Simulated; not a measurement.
# The self-interstitial O_i (4-fold void) in TiO2 (Pbcn) at charge 0

Wanted: the geometry of O_i (4-fold void) at charge 0 in TiO2 (Pbcn), and the states that it brings. We take a cell of 96 host atoms with 1 O put in.

Program: an electronic-structure code. Level of theory: plane-wave PAW DFT, r2SCAN and PBEsol; relaxation and single points of a defect supercell. Results are calculated unless marked as measured.

### Step 1. Set-up

The cell holds 97 atoms: 32 Ti and 65 O. Its edges and angles: a = 9.092 Å, b = 11.028 Å, c = 9.789 Å, α = 90.0°, β = 90.0°, γ = 90.0°. It derives from TiO2 (space group Pbcn). Nearest the centre at fractional (0.312, 0.062, 0.378): O97 at 0.00 Å, O23 at 1.72 Å, O31 at 1.72 Å, O9 at 1.73 Å, Ti52 at 1.73 Å, O12 at 2.29 Å, O30 at 2.38 Å, O10 at 2.44 Å.

The host's dielectric constants go in as inputs: (8.12, 6.56, 7.66) for the electrons alone, (96.87, 32.60, 88.33) with the ions, computed on the host (DFPT, PBEsol, on the r2SCAN cell), and a cell off the functional's own equilibrium shifts the ionic part.

The cell's shortest repeat is 9.1 Å.

The run is spin-polarised, with the moment locked to 2 μB.

### Step 2. Relaxing the atoms, r2SCAN

Each atom starts 0.05 Å or so off its site in a random direction. Forces are taken at one point at (¼, ¼, ¼). The moment is locked at 2 μB to get this spin state; other moments, where tried, are runs of their own.

Contents of q0_M2.relax/input.yaml:

```yaml
crystal:
  lattice:
    - [9.09219236, 0.0, 0.0]
    - [0.0, 11.02767219, 0.0]
    - [0.0, 0.0, 9.78926936]
  atoms:
    - { symbol: Ti, position: [0.25, 0.33790918, 0.375] }
    - { symbol: Ti, position: [0.0, 0.41209082, 0.125] }
    - { symbol: Ti, position: [0.25, 0.16209082, 0.125] }
    - { symbol: Ti, position: [0.0, 0.08790918, 0.375] }
    - { symbol: O, position: [0.36443544, 0.30908056, 0.04041664] }
    - { symbol: O, position: [0.11443544, 0.44091944, 0.45958336] }
    - { symbol: O, position: [0.38556456, 0.44091944, 0.29041664] }
    - { symbol: O, position: [0.13556456, 0.30908056, 0.20958336] }
    - { symbol: O, position: [0.36443544, 0.19091944, 0.29041664] }
    - { symbol: O, position: [0.11443544, 0.05908056, 0.20958336] }
    - { symbol: O, position: [0.38556456, 0.05908056, 0.04041664] }
    - { symbol: O, position: [0.13556456, 0.19091944, 0.45958336] }
[... 2 atom lines left out ...]
    - { symbol: Ti, position: [0.25, 0.16209082, 0.625] }
[... 1 atom line left out ...]
    - { symbol: O, position: [0.36443544, 0.30908056, 0.54041664] }
[... 2 atom lines left out ...]
    - { symbol: O, position: [0.13556456, 0.30908056, 0.70958336] }
    - { symbol: O, position: [0.36443544, 0.19091944, 0.79041664] }
    - { symbol: O, position: [0.11443544, 0.05908056, 0.70958336] }
    - { symbol: O, position: [0.38556456, 0.05908056, 0.54041664] }
    - { symbol: O, position: [0.13556456, 0.19091944, 0.95958336] }
    - { symbol: Ti, position: [0.25, 0.83790918, 0.375] }
    - { symbol: Ti, position: [0.0, 0.91209082, 0.125] }
[... 2 atom lines left out ...]
    - { symbol: O, position: [0.36443544, 0.80908056, 0.04041664] }
    - { symbol: O, position: [0.11443544, 0.94091944, 0.45958336] }
    - { symbol: O, position: [0.38556456, 0.94091944, 0.29041664] }
    - { symbol: O, position: [0.13556456, 0.80908056, 0.20958336] }
    - { symbol: O, position: [0.36443544, 0.69091944, 0.29041664] }
[... 2 atom lines left out ...]
    - { symbol: O, position: [0.13556456, 0.69091944, 0.45958336] }
[... 1 atom line left out ...]
    - { symbol: Ti, position: [0.0, 0.91209082, 0.625] }
[... 2 atom lines left out ...]
    - { symbol: O, position: [0.36443544, 0.80908056, 0.54041664] }
    - { symbol: O, position: [0.11443544, 0.94091944, 0.95958336] }
    - { symbol: O, position: [0.38556456, 0.94091944, 0.79041664] }
    - { symbol: O, position: [0.13556456, 0.80908056, 0.70958336] }
[... 7 atom lines left out ...]
    - { symbol: Ti, position: [0.5, 0.08790918, 0.375] }
[... 3 atom lines left out ...]
    - { symbol: O, position: [0.63556456, 0.30908056, 0.20958336] }
    - { symbol: O, position: [0.86443544, 0.19091944, 0.29041664] }
    - { symbol: O, position: [0.61443544, 0.05908056, 0.20958336] }
[... 1 atom line left out ...]
    - { symbol: O, position: [0.63556456, 0.19091944, 0.45958336] }
[... 9 atom lines left out ...]
    - { symbol: O, position: [0.61443544, 0.05908056, 0.70958336] }
    - { symbol: O, position: [0.88556456, 0.05908056, 0.54041664] }
[... 1 atom line left out ...]
    - { symbol: Ti, position: [0.75, 0.83790918, 0.375] }
    - { symbol: Ti, position: [0.5, 0.91209082, 0.125] }
[... 3 atom lines left out ...]
    - { symbol: O, position: [0.61443544, 0.94091944, 0.45958336] }
    - { symbol: O, position: [0.88556456, 0.94091944, 0.29041664] }
    - { symbol: O, position: [0.63556456, 0.80908056, 0.20958336] }
[... 5 atom lines left out ...]
    - { symbol: Ti, position: [0.5, 0.91209082, 0.625] }
[... 10 atom lines left out ...]
    - { symbol: O, position: [0.312369, 0.062218, 0.378465] }
  host:
    repeats: [2, 2, 2]
    atoms:
      - { symbol: Ti, position: [0.5, 0.67581836, 0.75] }
      - { symbol: Ti, position: [0.0, 0.82418164, 0.25] }
      # ... 10 more atoms of the perfect host
basis:
  ecutwfc: 500
  xc_grid: 2
hamiltonian:
  xc: r2scan
  pseudopotentials: { kind: paw, paw: { folder: soft_1 } }
kpoints:
  mp_grid: { grid: [1, 1, 1], shift: [0.25, 0.25, 0.25] }
magnetization:
  spin_polarized: true
  initial_magnetization: 2
  spin_locking: { lock_magnetization: hard }
scf:
  occupations: { method: fixed }
  max_iter: 100
output:
  forces: true
  charged_corrections:
    epsilon: [8.12, 6.56, 7.66]
    static_epsilon: [96.87, 32.6, 88.33]
    defect_position: [0.312369, 0.062218, 0.378465]
relax:
  f_tol: 0.02
  max_steps: 80
  random_displacement: { amplitude: 0.05, seed: 7154 }
checkpoint:
  write: "../q0_M2.relax.run"
  compress: false
  write_wavefunctions: true
  write_every: 100000
```

Started as:

```console
dft run input.yaml --threads 10 --pin off --max-ram 37683MiB --backend cuda --events-out ev --progress --plain --runs-dir out
```

Numbers of over 12 decimals in the logs are rounded to 6 here.

The program printed:

```text
[... repeated set-up lines and file paths are left out, and long positions are rounded to six places ...]
Warning: This run holds its total moment fixed (magnetization.spin_locking.lock_magnetization: hard) and mixes its density by anderson or broyden (scf.mixing.algorithm, typed or taken by auto). [...]
Engine: dft, x86_64-unknown-linux-gnu
Pseudopotentials: kind: paw
Pseudopotential: Ti, paw, valence charge 12, recommended cutoff 500 eV (meta_gga), soft_1/Ti.paw
Pseudopotential: O, paw, valence charge 6, recommended cutoff 500 eV (meta_gga), soft_1/O.paw
Functional definition: r2SCAN
  parameter k0 = 0.174
  parameter k1 = 0.065
  parameter a1 = 4.9479
  exchange = r2scan_x(k0 = k0, k1 = k1, a1 = a1)
  correlation = r2scan_c
device memory: the entry about to start is reckoned to put 9.2 GiB on a device that reports 78.6 GiB free
GPU FFT provider: cuFFT
GPU libraries: cuBLAS 13.8.2, cuFFT 12.4.0, cuSOLVER 12.3.4
Crystal: 97 atoms, lattice volume = 981.528 Å³
Basis set: ecut = 500 eV, 24899 PW (Γ), exchange–correlation on 144×162×144 points (8 copies of the dense FFT grid, shifted against one another)
Bands: 485, of which v1, the nominal top of the filled ones, is band 387 counted from 1 (386 counted from 0)
Symmetry: 1 space group operations
k-points: 1
Non-local potential: Ti, projectors of the file, l = 0: 3, l = 1: 2, l = 2: 3, l = 3: 1
Non-local potential: O, projectors of the file, l = 0: 2, l = 1: 2, l = 2: 1
PAW form: soft (Blöchl's): semilocal exchange-correlation on the pseudo side does not see the compensation charge
PAW frozen core: Ti, regenerated for the run's functional (the file was generated under x = pbe(κ = 0.804, μ = 0.219515), c = pbe(β = 0.066725))
PAW frozen core: O, regenerated for the run's functional (the file was generated under x = pbe(κ = 0.804, μ = 0.219515), c = pbe(β = 0.066725))
PAW one-centre angular grid: Ti, 590 points (default); XC on 160 Gauss nodes
PAW one-centre angular grid: O, 302 points (default); XC on 160 Gauss nodes
Initial density: superposition of atomic densities (chi_scale 0.1, normalization cell, long waves kept (reshape's long-wave potential 0.30 eV rms))
Starting moments: Σ|m| = 2 μB on 97 of 97 sites
Initial wavefunctions: pseudopotential atomic-orbital guess
GPU buffer pool allocated for 419904 grid points (all kernels)
GPU transforms: local potential and band sums: pruned to the plane-wave sphere, on 72×81×72
Functional: x = r2scan, c = r2scan; τ floored in thin density (d = 2e-4 eV/Å³)
SCF iter   1: F=—  HF=-117240.252355 eV  |F-HF|=—  |Δ(HF+E_count)|=         —  Δρ=4.60e-2 (↑4.47e-2 ↓4.60e-2)  dr2=1.07e2  dr2_τ=2.87e0  dr2_m=2.78e-1  M=2.000 μB ∫|m|=2.057 μB  β_m=1.20  ethr=3.10e-3  ⟨swp⟩=3.0  Hψ=2652  notcnv=0  defer=160
preconditioner: auto → Resta (q_TF=auto, 2.622 Å⁻¹)  ε∞=7.2  [insulator: Δε(μ)=0.047 eV  Ē_g=10.862 eV  n_scr=286 (ndim 8)  ℏωp=27.0 eV  f_vac=0.000  ε∞_Penn≈7.2]
spin=Collinear: Resta preconditioning applied to the charge; magnetization (m = ρ↑ − ρ↓) channel mixes plain (no charge-response kernel on spin).
SCF iter   2: F=—  HF=-117234.157421 eV  |F-HF|=—  |Δ(HF+E_count)|=    6.09e0  Δρ=2.71e-2 (↑2.71e-2 ↓2.45e-2)  dr2=2.00e1  dr2_τ=4.93e-1  dr2_m=9.26e-1  M=2.000 μB ∫|m|=2.312 μB  β_m=1.20  ethr=3.10e-3  ⟨swp⟩=4.5  Hψ=1616  notcnv=0  defer=175  κ⁻¹=1.0e0(r=1)
SCF iter   3: F=—  HF=-117236.282935 eV  |F-HF|=—  |Δ(HF+E_count)|=    2.13e0  Δρ=1.76e-2 (↑1.76e-2 ↓1.68e-2)  dr2=7.92e0  dr2_τ=1.38e-1  dr2_m=8.79e-2  M=2.000 μB ∫|m|=2.193 μB  β_m=1.20  ethr=2.59e-3  ⟨swp⟩=3.0  Hψ=1718  notcnv=0  defer=166  κ⁻¹=7.7e-2(r=2)
SCF iter   4: F=—  HF=-117237.466899 eV  |F-HF|=—  |Δ(HF+E_count)|=    1.18e0  Δρ=1.07e-2 (↑1.06e-2 ↓1.07e-2)  dr2=3.12e0  dr2_τ=5.15e-2  dr2_m=2.03e-2  M=2.000 μB ∫|m|=2.188 μB  β_m=1.20  ethr=1.02e-3  ⟨swp⟩=2.5  Hψ=1413  notcnv=0  defer=174  κ⁻¹=1.8e-2(r=3)
SCF iter   5: F=—  HF=-117238.139228 eV  |F-HF|=—  |Δ(HF+E_count)|=   6.72e-1  Δρ=4.50e-3 (↑4.50e-3 ↓4.20e-3)  dr2=5.21e-1  dr2_τ=9.82e-3  dr2_m=9.54e-3  M=2.000 μB ∫|m|=2.207 μB  β_m=1.20  ethr=4.03e-4  ⟨swp⟩=2.0  Hψ=1454  notcnv=0  defer=183  κ⁻¹=4.4e-3(r=4)
SCF iter   6: F=—  HF=-117238.229661 eV  |F-HF|=—  |Δ(HF+E_count)|=   9.04e-2  Δρ=1.94e-3 (↑1.94e-3 ↓1.90e-3)  dr2=8.72e-2  dr2_τ=2.42e-3  dr2_m=1.77e-3  M=2.000 μB ∫|m|=2.212 μB  β_m=1.20  ethr=6.73e-5  ⟨swp⟩=3.0  Hψ=1332  notcnv=0  defer=192  κ⁻¹=1.0e-3(r=5)
SCF iter   7: F=—  HF=-117238.245833 eV  |F-HF|=—  |Δ(HF+E_count)|=   1.62e-2  Δρ=1.21e-3 (↑1.20e-3 ↓1.21e-3)  dr2=3.48e-2  dr2_τ=8.44e-4  dr2_m=8.78e-5  M=2.000 μB ∫|m|=2.208 μB  β_m=1.20  ethr=1.13e-5  ⟨swp⟩=2.5  Hψ=1455  notcnv=0  defer=192  κ⁻¹=1.7e-4(r=6)
SCF iter   8: F=—  HF=-117238.256444 eV  |F-HF|=—  |Δ(HF+E_count)|=   1.06e-2  Δρ=5.36e-4 (↑5.36e-4 ↓5.21e-4)  dr2=7.48e-3  dr2_τ=1.59e-4  dr2_m=1.05e-4  M=2.000 μB ∫|m|=2.204 μB  β_m=1.20  ethr=4.50e-6  ⟨swp⟩=3.0  Hψ=1328  notcnv=0  defer=192  κ⁻¹=3.4e-5(r=7)
SCF iter   9: F=—  HF=-117238.263407 eV  |F-HF|=—  |Δ(HF+E_count)|=   6.96e-3  Δρ=2.81e-4 (↑2.80e-4 ↓2.81e-4)  dr2=2.02e-3  dr2_τ=3.85e-5  dr2_m=4.87e-6  M=2.000 μB ∫|m|=2.201 μB  β_m=1.20  ethr=9.66e-7  ⟨swp⟩=2.0  Hψ=1726  notcnv=0  defer=192  κ⁻¹=8.7e-6(r=8)
SCF iter  10: F=—  HF=-117238.263722 eV  |F-HF|=—  |Δ(HF+E_count)|=   3.15e-4  Δρ=1.39e-4 (↑1.39e-4 ↓1.38e-4)  dr2=3.98e-4  dr2_τ=1.02e-5  dr2_m=5.27e-6  M=2.000 μB ∫|m|=2.200 μB  β_m=1.20  ethr=2.61e-7  ⟨swp⟩=2.0  Hψ=1260  notcnv=0  defer=192  κ⁻¹=2.0e-5(r=8)
SCF iter  11: F=—  HF=-117238.263887 eV  |F-HF|=—  |Δ(HF+E_count)|=   1.65e-4  Δρ=6.80e-5 (↑6.75e-5 ↓6.80e-5)  dr2=9.39e-5  dr2_τ=2.47e-6  dr2_m=6.44e-7  M=2.000 μB ∫|m|=2.200 μB  β_m=1.20  ethr=5.14e-8  ⟨swp⟩=2.0  Hψ=1427  notcnv=0  defer=192  κ⁻¹=1.5e-5(r=8)
SCF iter  12: F=—  HF=-117238.263926 eV  |F-HF|=—  |Δ(HF+E_count)|=   3.93e-5  Δρ=3.42e-5 (↑3.42e-5 ↓3.39e-5)  dr2=2.51e-5  dr2_τ=5.83e-7  dr2_m=1.50e-7  M=2.000 μB ∫|m|=2.200 μB  β_m=1.20  ethr=1.21e-8  ⟨swp⟩=2.5  Hψ=1322  notcnv=0  defer=192  κ⁻¹=7.0e-6(r=8)
SCF iter  13: F=-117238.263935 eV  HF=-117238.263934 eV  |F-HF|=9.68e-7  |Δ(HF+E_count)|=   8.00e-6  Δρ=1.54e-5 (↑1.54e-5 ↓1.54e-5)  dr2=5.35e-6  dr2_τ=1.10e-7  dr2_m=6.55e-8  M=2.000 μB ∫|m|=2.200 μB  ethr=1.29e-9  ⟨swp⟩=3.5  Hψ=2495  notcnv=0
SCF 1 converged in 13 iterations: F = -117238.263935 eV  dr2 = 5.35e-6
  greatest PAW one-centre occupation: 1.001 electrons in one spin orbital (limit 2), on the Ti atom at site 51 (counted from 0), in its partial waves of l = 1
[...]
SCF iter   2: F=—  HF=-117243.590761 eV  |F-HF|=—  |Δ(HF+E_count)|=   1.17e-2  Δρ=2.78e-4 (↑2.68e-4 ↓2.78e-4)  dr2=1.33e-3  dr2_τ=2.42e-5  dr2_m=1.84e-5  M=2.000 μB ∫|m|=2.280 μB  β_m=1.20  ethr=3.75e-7  ⟨swp⟩=3.0  Hψ=2270  notcnv=0  defer=183  κ⁻¹=1.0e0(r=1)
SCF iter   3: F=—  HF=-117243.594996 eV  |F-HF|=—  |Δ(HF+E_count)|=   4.23e-3  Δρ=1.96e-4 (↑1.87e-4 ↓1.96e-4)  dr2=6.00e-4  dr2_τ=1.22e-5  dr2_m=2.23e-6  M=2.000 μB ∫|m|=2.280 μB  β_m=1.20  ethr=1.72e-7  ⟨swp⟩=2.0  Hψ=1252  notcnv=0  defer=173  κ⁻¹=2.0e-2(r=2)
SCF iter   4: F=—  HF=-117243.591105 eV  |F-HF|=—  |Δ(HF+E_count)|=   3.89e-3  Δρ=9.59e-5 (↑9.59e-5 ↓9.31e-5)  dr2=1.61e-4  dr2_τ=2.93e-6  dr2_m=3.85e-7  M=2.000 μB ∫|m|=2.280 μB  β_m=1.20  ethr=7.76e-8  ⟨swp⟩=2.5  Hψ=1516  notcnv=0  defer=173  κ⁻¹=3.1e-3(r=3)
SCF iter   5: F=—  HF=-117243.591163 eV  |F-HF|=—  |Δ(HF+E_count)|=   5.81e-5  Δρ=3.38e-5 (↑2.73e-5 ↓3.38e-5)  dr2=2.55e-5  dr2_τ=6.49e-7  dr2_m=1.50e-6  M=2.000 μB ∫|m|=2.279 μB  β_m=1.20  ethr=2.08e-8  ⟨swp⟩=2.0  Hψ=1515  notcnv=0  defer=173  κ⁻¹=1.1e-3(r=4)
SCF iter   6: F=—  HF=-117243.597979 eV  |F-HF|=—  |Δ(HF+E_count)|=   6.82e-3  Δρ=1.88e-5 (↑1.69e-5 ↓1.88e-5)  dr2=8.25e-6  dr2_τ=1.57e-7  dr2_m=8.89e-8  M=2.000 μB ∫|m|=2.280 μB  β_m=1.20  ethr=3.30e-9  ⟨swp⟩=2.5  Hψ=1515  notcnv=0  defer=173  κ⁻¹=2.8e-4(r=5)
SCF iter   7: F=—  HF=-117243.597980 eV  |F-HF|=—  |Δ(HF+E_count)|=   5.67e-7  Δρ=1.28e-5 (↑1.19e-5 ↓1.28e-5)  dr2=2.52e-6  dr2_τ=7.79e-8  dr2_m=6.81e-8  M=2.000 μB ∫|m|=2.280 μB  β_m=1.20  ethr=1.07e-9  ⟨swp⟩=2.0  Hψ=1328  notcnv=0  defer=173  κ⁻¹=6.2e-5(r=6)
SCF iter   8: F=—  HF=-117243.597981 eV  |F-HF|=—  |Δ(HF+E_count)|=   7.35e-7  Δρ=5.97e-6 (↑5.74e-6 ↓5.97e-6)  dr2=5.94e-7  dr2_τ=1.77e-8  dr2_m=4.37e-9  M=2.000 μB ∫|m|=2.280 μB  β_m=1.20  ethr=3.26e-10  ⟨swp⟩=2.0  Hψ=1513  notcnv=0  defer=173  κ⁻¹=1.9e-5(r=7)
SCF iter   9: F=—  HF=-117243.597981 eV  |F-HF|=—  |Δ(HF+E_count)|=   3.44e-7  Δρ=2.55e-6 (↑2.36e-6 ↓2.55e-6)  dr2=1.39e-7  dr2_τ=2.75e-9  dr2_m=1.47e-9  M=2.000 μB ∫|m|=2.280 μB  β_m=1.20  ethr=7.67e-11  ⟨swp⟩=2.0  Hψ=1513  notcnv=0  defer=173  κ⁻¹=4.4e-6(r=8)
SCF iter  10: F=-117243.597981 eV  HF=-117243.597981 eV  |F-HF|=5.36e-9  |Δ(HF+E_count)|=   6.73e-8  Δρ=1.49e-6 (↑1.30e-6 ↓1.49e-6)  dr2=4.92e-8  dr2_τ=6.66e-10  dr2_m=5.72e-10  M=2.000 μB ∫|m|=2.280 μB  ethr=1.29e-11  ⟨swp⟩=4.0  Hψ=2273  notcnv=0
SCF 15 converged in 10 iterations: F = -117243.597981 eV  dr2 = 4.92e-8
relax step  15: F+E_penalty+E_count = -117243.59798100 eV  Δ(F+E_penalty+E_count) = -2.236e-4 eV  max|allowed force component| = 5.465e-3 eV/Å  Δτ_max = 0.0026 Å  (10 SCF iters, accepted)
NSCF: frozen V_eff on 1 k-points
the band table was solved once a step of the walk had ended and its energy, with any forces and stress, was formed, with the checks that follow a solve (4415 applications of the Hamiltonian). They found nothing against the state; [...]
iter 1 solved again at ethr=6.39e-12 eV; its pass at ethr=3.10e-3 eV (dr2=4.95e-8 eV) is discarded
SCF iter   1: F=—  HF=-117243.597981 eV  |F-HF|=—  |Δ(HF+E_count)|=         —  Δρ=1.49e-6 (↑1.30e-6 ↓1.49e-6)  dr2=4.92e-8  dr2_τ=6.66e-10  dr2_m=5.73e-10  M=2.000 μB ∫|m|=2.280 μB  β_m=1.20  ethr=6.39e-12  ⟨swp⟩=2.0  Hψ=3464  notcnv=0
SCF iter   2: F=-117243.597981 eV  HF=-117243.597981 eV  |F-HF|=3.91e-9  |Δ(HF+E_count)|=   6.14e-9  Δρ=1.09e-6 (↑1.01e-6 ↓1.09e-6)  dr2=3.13e-8  dr2_τ=3.37e-10  dr2_m=7.81e-11  M=2.000 μB ∫|m|=2.280 μB  ethr=6.36e-12  ⟨swp⟩=2.5  Hψ=1947  notcnv=0
SCF 16 converged in 2 iterations: F = -117243.597981 eV  dr2 = 3.13e-8
NSCF: frozen V_eff on 1 k-points
the band table was solved once a step of the walk had ended and its energy, with any forces and stress, was formed, with the checks that follow a solve (3473 applications of the Hamiltonian). They found nothing against the state; [...]
SCF converged after 2 iterations
Stability not checked: this state was not tested for a lower state beside it, because the mixer in use, unlike msr1, does not test its closes by its own steps (another_mixer; see scf.mixing.algorithm and scf.lower_state_search)
Magnetization: 2.0000 μB (388.0000 up, 386.0000 down)
Absolute magnetization: 2.2913 μB (∫|ρ↑−ρ↓|, with the PAW one-centre terms)
Spin contamination: 0.0245 ħ² per cell (⟨S²⟩ above its minimum at these occupations)
Per-site moments (μB) at R_I (Å): [(-0.0012185, 0.770079), (-6.436216405657028e-5, 0.771271), (-0.00112366, 0.772166), [... 94 left out ...]
Free energy (F): -117243.597981 eV
Harris-Foulkes:  -117243.597981 eV  (|F-HF|=3.91e-9)
Internal energy: -117243.597981 eV  (E = F + TS)
E sigma→0 (E₀):  -117243.597981 eV
Fermi energy:    9.099942 (↑ 9.099942, ↓ 8.803046) eV
--- Per-component energies (eV) ---
  E_band       = -6769.454087
  E_kinetic    = 19976.690682
  E_local      = -49425.435789  (includes V_loc(G=0)·N_el)
  E_nonlocal   = 5145.728084
  E_hartree    = 18575.560781
  E_xc         = -8262.098822
  E_vxc        = -11871.373803  (∫ρ·V_xc dr)
  E_paw        = -44234.890880  (= ΣΔE_a)
  E_vpaw       = -8505.018335  (= ΣTr[D̂ρ^β])
  E_aug_tail   = 0.016921  (compensation charges beyond the density's cutoff)
  E_vtau       = 758.817496  (kinetic-family band-sum trace: ∫τ·v_τ [+ j·A + Jᵃ·Aᵃ] dr)
  E_ewald      = -59008.982181
  E_core_change = -10.186777  (= ΣΔE_core)
  E_smearing   = -0.000000  (= −TS)
  E_closure    = 0.000000  (closes the sum)
  Σ components = -117243.597981   (vs F -117243.597981, Δ=0.00e0)
--- Forces (eV/Å), atoms counted from 1 ---
  atom   1  Ti    -0.00183881     0.00102874     0.00108996
  atom   2  Ti     0.00051566    -0.00137254    -0.00176337
  [... 6 atoms left out ...]
  atom   9  O     -0.00221570    -0.00173502     0.00310013
  atom  10  O      0.00074941     0.00142614    -0.00010085
  [... 1 atom left out ...]
  atom  12  O      0.00150978    -0.00057789    -0.00075301
  [... 2 atoms left out ...]
  atom  15  Ti     0.00007110     0.00356659     0.00187249
  [... 7 atoms left out ...]
  atom  23  O     -0.00033671     0.00268774    -0.00111457
  [... 1 atom left out ...]
  atom  25  Ti    -0.00319609    -0.00001218     0.00087619
  [... 4 atoms left out ...]
  atom  30  O      0.00091925     0.00035280     0.00103720
  atom  31  O     -0.00032127     0.00447363     0.00304174
  [... 20 atoms left out ...]
  atom  52  Ti     0.00046166    -0.00319065     0.00540196
  [... 44 atoms left out ...]
  atom  97  O     -0.00092824     0.00071855    -0.00187035
  max |Σ_I F_I| component: 1.57e-3 eV/Å
--- Band table (eV) ---
  k-point 0 ↑: bands = ["-49.9976", "-49.9723", "-49.9498", "-49.9462", [... 477 left out ...] "13.7224", "13.7759", "14.2464", "14.2854"]
  k-point 0 ↓: bands = ["-50.0101", "-49.9806", "-49.9642", "-49.9476", [... 477 left out ...] "13.7349", "13.7812", "14.2767", "14.3240"]
--- Relaxed structure (15 steps of the walk, 12 accepted, 0 SCFs on fresh bases) ---
  F+E_penalty+E_count = -117243.59798100 eV   max|allowed force component| = 5.465e-3 eV/Å
  atoms:
    - { symbol: Ti, position: [0.251279, 0.338266, 0.373238] }
    - { symbol: Ti, position: [-0.000374, 0.413456, 0.125129] }
    [... 6 atoms left out ...]
    - { symbol: O, position: [0.371512, 0.198854, 0.283370] }
    - { symbol: O, position: [0.113469, 0.061255, 0.207963] }
    [... 1 atom left out ...]
    - { symbol: O, position: [0.134430, 0.191364, 0.460963] }
    [... 2 atoms left out ...]
    - { symbol: Ti, position: [0.242560, 0.169794, 0.630209] }
    [... 7 atoms left out ...]
    - { symbol: O, position: [0.402397, 0.069471, 0.558833] }
    [... 1 atom left out ...]
    - { symbol: Ti, position: [0.250503, 0.840006, 0.377870] }
    [... 4 atoms left out ...]
    - { symbol: O, position: [0.083240, 0.927673, 0.458777] }
    - { symbol: O, position: [0.410341, 0.919323, 0.279941] }
    [... 20 atoms left out ...]
    - { symbol: Ti, position: [0.500376, 0.088759, 0.368903] }
    [... 44 atoms left out ...]
    - { symbol: O, position: [0.284890, 0.013552, 0.397976] }
```

It took 30 s on 1 × NVIDIA H100 80GB HBM3 with 10 threads of AMD EPYC 7R13 (Zen 3), shared host; peak memory 3 GiB; 78 s of CPU time.

(Part 1 of 3 ends here.)

[Logs are printed without paths, hosts, clocks, repeated set-up lines and the standing remarks that a program may print on its own settings, such as how far it seeks lower states.]

[Hosts, paths, dates, database ids (printed as entryN), source tags and the programs' standing remarks are cut or masked in the printed files.]

[A defect's name tells the site on which it was built; relaxed atoms can leave that site.]

[For some hosts the program warned that the k-mesh of the response run may be too coarse for force constants and the static dielectric constant; such warnings are not shown here.]
